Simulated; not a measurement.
# Cost against accuracy in the optics of HfS2, part 2 of 2

Settings are changed, step by step, from a base run on HfS2.

DFT, LDA, plane-wave PAW, default files, scalar-relativistic, independent-particle optical response without local fields.

So far, electronic dielectric constant ε∞, mean over x, y and z (by symmetry where fewer were run): step 2 (spectrum) 10.1.

## (6) Scissors of 1.6 eV

The input, input.yaml:

```yaml
crystal:
  lattice:
    - [3.63966418, 0.0, 0.0]
    - [-1.81983209, 3.1520416411, 0.0]
    - [0.0, 0.0, 6.05556247]
  atoms:
    - { symbol: Hf, position: [0.0, 0.0, 0.0] }
    - { symbol: S, position: [0.3333333333, 0.6666666667, 0.23604795] }
    - { symbol: S, position: [0.6666666667, 0.3333333333, 0.76395205] }
kpoints:
  mp_grid: { grid: [8, 8, 4] }
scf:
  occupations: { method: fixed }
hamiltonian:
  xc: lda
  pseudopotentials: { kind: paw }
output:
  optics:
    e_range: [0, 14]
    de: 0.05
    sigma: 0.1
    scissors: 1.6
    nscf_kmesh: { grid: [9, 9, 4] }
    bands: { spectra_wanted_up_to: 14 }
```

Command:

```
$ dft run input.yaml --threads 4 --pin off --max-ram 8192MiB --backend cpu --events-out ev --progress --plain --runs-dir out
```

Numbers of over 12 decimals in the logs are rounded to 6 here.

What it wrote:

```text
[...]
Crystal: 3 atoms, lattice volume = 69.472 Å³
Basis set: ecut = 420 eV, 1317 PW (Γ)
Bands: 23, of which v1, the nominal top of the filled ones, is band 19 counted from 1 (18 counted from 0)
[...]
k-points: 35 of 256
[...]
SCF 1 converged in 11 iterations: F = -17220.613748 eV  dr2 = 5.92e-13
[...]
SCF converged after 11 iterations
Free energy (F): -17220.613748 eV
[...]
Fermi energy:    8.193226 eV
[...]
(head of the table of spectra)
# eps_inf(xx yy zz) = 8.243384 8.243384 5.929233
# eps_inf_bands = all
# eps_inf_summed_bands(xx yy zz) = 8.197583 8.197583 5.881134
# eps_inf_completed(xx yy zz) = 8.243384 8.243384 5.929233
# k_sum = mesh_cells
# eps2_relative_error = 0.0011
# eps_inf_relative_error = 0.0039
# f_sum_n_eff(xx yy zz) = 20.935815 20.935815 20.854393 of n_electrons = 38.000000
# f_sum_n_eff_momentum_only(xx yy zz) = 22.751162 22.751162 22.744506
# n_bands = 39
# n_bands_set_by = photon_energy
# valid_up_to_ev = 17.972785
[...]
# evaluated_top_ev = 85.000000
# all_electron_strengths = true
# band_completion = completed
# lanczos_steps = 7
# wanted_up_to_ev = 14.000000
# change_inside_cells = 0.0002 (estimated)
```

It took 81 s on 4 threads of Intel Xeon at 2.50GHz (Skylake/Cascade Lake), shared host; peak memory 0.92 GiB.

Read-outs, printed or worked out from the files:

```
electronic dielectric constant ε∞, mean over x, y and z (by symmetry where fewer were run)                                                          : 7.472
absorption onset, first axis (α over 10⁴ cm⁻¹, or the direct gap if that lies higher)                                                               : 3.427 eV
main peak of Im epsilon, first axis                                                                                                                 : 4.075 eV
photocurrent from vertical transitions in a film 500 nm thick on a perfect mirror (two passes), AM1.5G, no front reflection, all carriers collected : 0.5556 mA/cm²
least direct gap on the mesh                                                                                                                        : 3.427 eV
bands summed                                                                                                                                        : 39
spectra valid up to                                                                                                                                 : 17.97 eV
electrons in the f-sum                                                                                                                              : 20.94
```

The Im ε, E ∥ x or y has structure finer than the step of the table below, so its rows give means over 0.5 eV, whole bins alone (the curve runs from 0 to 14 eV). Peaks (eV: height): base run 2.45: 30.8, 6.10: 10.9; scissors of 1.6 eV 4.05: 30.8, 7.70: 10.9.

The runs together, line E ∥ x or y. Table of Im ε, E ∥ x or y by photon energy; means over each step:

```
photon energy (eV)  base run  scissors of 1.6 eV
               1.0         0                   0
               1.5    0.0545                   0
               2.0      8.36                   0
               2.5      25.0                   0
               3.0      9.29             0.00390
               3.5      3.90                5.21
               4.0      3.26                24.5
               4.5      4.83                11.8
               5.0      6.92                4.47
               5.5      9.73                3.14
               6.0      9.91                4.75
               6.5      8.99                6.04
               7.0      7.40                9.57
               7.5      5.07                9.73
               8.0      4.95                9.36
               8.5      4.28                7.78
               9.0      3.67                5.46
               9.5      3.72                4.83
              10.0      3.46                4.55
              10.5      2.47                3.72
              11.0      1.74                3.67
              11.5      1.78                3.62
              12.0      1.95                2.64
              12.5      2.00                1.86
              13.0      2.05                1.72
              13.5      1.87                1.89
```

ε∞ goes from 10.1 to 7.47, the least direct gap goes from 1.83 to 3.43 eV, the onset goes from 1.83 to 3.43 eV and the main peak goes from 2.47 to 4.07 eV, at about the same cost.

## (7) Scissors of 2 eV

input.yaml: that of step 6 with these lines changed.

```diff
@@ -21,3 +21,3 @@
     sigma: 0.1
-    scissors: 1.6
+    scissors: 2.0
     nscf_kmesh: { grid: [9, 9, 4] }
```

What it wrote:

```text
[...]
Crystal: 3 atoms, lattice volume = 69.472 Å³
Basis set: ecut = 420 eV, 1317 PW (Γ)
Bands: 23, of which v1, the nominal top of the filled ones, is band 19 counted from 1 (18 counted from 0)
[...]
k-points: 35 of 256
[...]
SCF 1 converged in 11 iterations: F = -17220.613748 eV  dr2 = 5.92e-13
[...]
SCF converged after 11 iterations
Free energy (F): -17220.613748 eV
[...]
Fermi energy:    8.193226 eV
[...]
(head of the table of spectra)
# eps_inf(xx yy zz) = 7.763201 7.763201 5.658939
# eps_inf_bands = all
# eps_inf_summed_bands(xx yy zz) = 7.717763 7.717763 5.611238
# eps_inf_completed(xx yy zz) = 7.763201 7.763201 5.658939
# k_sum = mesh_cells
# eps2_relative_error = 0.0011
# eps_inf_relative_error = 0.0039
# f_sum_n_eff(xx yy zz) = 20.935815 20.935815 20.854393 of n_electrons = 38.000000
# f_sum_n_eff_momentum_only(xx yy zz) = 22.751162 22.751162 22.744506
# n_bands = 39
# n_bands_set_by = photon_energy
# valid_up_to_ev = 18.372785
[...]
# evaluated_top_ev = 85.400000
# all_electron_strengths = true
# band_completion = completed
# lanczos_steps = 7
# wanted_up_to_ev = 14.000000
# change_inside_cells = 0.0002 (estimated)
```

Run time: 78 s. Hardware: 4 threads; peak memory 0.92 GiB; 5 min of CPU time.

This step gave:

| Quantity | Value |
| --- | --- |
| electronic dielectric constant ε∞, mean over x, y and z (by symmetry where fewer were run) | 7.062 |
| absorption onset, first axis (α over 10⁴ cm⁻¹, or the direct gap if that lies higher) | 3.827 eV |
| main peak of Im epsilon, first axis | 4.475 eV |
| least direct gap on the mesh | 3.827 eV |
| spectra valid up to | 18.37 eV |

The Im ε, E ∥ x or y has structure finer than the step of the table below, so its rows give means over 0.5 eV, whole bins alone (the curve runs from 0 to 14 eV). Peaks (eV: height): base run 2.45: 30.8, 6.10: 10.9; scissors of 2 eV 4.45: 30.8, 8.10: 10.9.

The runs together, line E ∥ x or y. The Im ε, E ∥ x or y by photon energy; means over each step:

```
photon energy (eV)  base run  scissors of 2 eV
               1.0         0                 0
               1.5    0.0545                 0
               2.0      8.36                 0
               2.5      25.0                 0
               3.0      9.29                 0
               3.5      3.90            0.0544
               4.0      3.26              8.36
               4.5      4.83              25.0
               5.0      6.92              9.29
               5.5      9.73              3.90
               6.0      9.91              3.27
               6.5      8.99              4.83
               7.0      7.40              6.92
               7.5      5.07              9.73
               8.0      4.95              9.91
               8.5      4.28              8.99
               9.0      3.67              7.40
               9.5      3.72              5.07
              10.0      3.46              4.95
              10.5      2.47              4.28
              11.0      1.74              3.67
              11.5      1.78              3.72
              12.0      1.95              3.46
              12.5      2.00              2.47
              13.0      2.05              1.74
              13.5      1.87              1.78
```

ε∞ goes from 10.1 to 7.06, the least direct gap goes from 1.83 to 3.83 eV, the onset goes from 1.83 to 3.83 eV and the main peak goes from 2.47 to 4.47 eV, at about the same cost.

## (8) The ladder

Times are for 4 threads of Intel Xeon at 2.50GHz (Skylake/Cascade Lake), shared host. Results by setting:

```
no.                 run  absorption onset, first axis (α over 10⁴ cm⁻¹, or the direct gap if that lies higher) (eV)  electronic dielectric constant ε∞, mean over x, y and z (by symmetry where fewer were run)  main peak of Im epsilon, first axis (eV)  time  memory (GiB)
  1            spectrum                                                                                       1.827                                                                                       10.13                                     2.475  77 s          0.94
  2  scissors of 0.4 eV                                                                                       2.227                                                                                       9.235                                     2.875  84 s          0.93
  3  scissors of 0.8 eV                                                                                       2.627                                                                                       8.529                                     3.275  87 s          0.93
  4  scissors of 1.2 eV                                                                                       3.027                                                                                       7.953                                     3.675  76 s          0.96
  5  scissors of 1.6 eV                                                                                       3.427                                                                                       7.472                                     4.075  81 s          0.92
  6    scissors of 2 eV                                                                                       3.827                                                                                       7.062                                     4.475  78 s          0.92
```

## (9) Results

| Item | Value |
| --- | --- |
| electronic dielectric constant ε∞, mean over x, y and z (by symmetry where fewer were run) (independent particles) | 10.1 |
| absorption onset, first axis (α over 10⁴ cm⁻¹, or the direct gap if that lies higher) | 1.83 eV |
| main peak of Im epsilon, first axis | 2.47 eV |
| photocurrent from vertical transitions in a film 500 nm thick on a perfect mirror (two passes), AM1.5G, no front reflection, all carriers collected | 18.9 mA/cm² |

What this shows: ε∞ moves most in “scissors of 2 eV” (-30 %), “scissors of 1.6 eV” (-26 %) and “scissors of 1.2 eV” (-21 %). Lines 0.1 eV wide carry a tail of absorption under the direct gap, past the threshold already at 1.74 eV. Across the runs of step 8 the absorption onset, first axis (α over 10⁴ cm⁻¹, or the direct gap if that lies higher) runs from 1.83 eV (spectrum) to 3.83 eV (scissors of 2 eV). Excitons and phonon-assisted transitions are missing, and so are local fields; LDA gaps are as a rule too small, which pulls the onset down and ε∞ up. In the base run ε includes the program's bounded estimate of what the bands above those summed add. Spin-orbit coupling is left out although heavy atoms are present.

[Logs are printed without paths, hosts, clocks, repeated set-up lines and the standing remarks that a program may print on its own settings, such as how far it seeks lower states.]

[Hosts, paths, dates, database ids (printed as entryN), source tags and the programs' standing remarks are cut or masked in the printed files.]
